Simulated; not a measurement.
Entries from a set of simulations; values are calculated unless marked as measured.

```json
{"subject": "TiO2 (Rutile, P4_2/mnm): from the cell to its phonons", "lattice_ang": [[4.6434, -0.0, 0.0], [0.0, 4.6434, 0.0], [0.0, 0.0, 2.9638]], "atoms": [["Ti", 1.0, 1.0, 0.0], ["Ti", 0.5, 0.5, 0.5], ["O", 0.3051, 0.3051, 0.0], ["O", 0.1949, 0.8051, 0.5], ["O", 0.6949, 0.6949, 0.0], ["O", 0.8051, 0.1949, 0.5]], "method": "DFT PBE, scalar-relativistic, plane waves, PAW", "program": "unnamed code", "settings_of_one_run": "cutoff 420 eV, 6×6×8 k-mesh, 2×2×4 q-mesh, fixed occupations", "cost": "4 runs, 5.6 min in all on 4 threads of Arm Neoverse V1, shared host (the runs of this entry)", "notes": "The program’s warnings: phonon interpolation lacks quadrupole term and vibrations at or below zero. The program warns that the interpolation holds no quadrupole term, so branches close to Γ can be off in this crystal. These are harmonic frequencies at zero temperature: anharmonic shifts, linewidths and thermal expansion are left out.", "results": {"space_group_after_relaxation_within_0p01_a": "P4_2/mnm", "volume_per_atom": "10.7 Å³", "gap_on_the_k_mesh": "1.86 eV", "highest_optical_mode_at_the_zone_centre_no_lo_to_term": "771 cm⁻¹", "lowest_optical_zone_centre_mode": "-107 cm⁻¹", "lowest_mode_on_the_q_mesh_acoustic_modes_at_gamma_apart": "-107 cm⁻¹", "highest_frequency_on_the_path_or_at_a_solved_wavevector": "771 cm⁻¹", "imaginary_modes_on_the_2x2x4_q_mesh": "yes"}}
```

[Logs are printed without paths, hosts, clocks, repeated set-up lines and the standing remarks that a program may print on its own settings, such as how far it seeks lower states.]

[Hosts, paths, dates, database ids (printed as entryN), source tags and the programs' standing remarks are cut or masked in the printed files.]
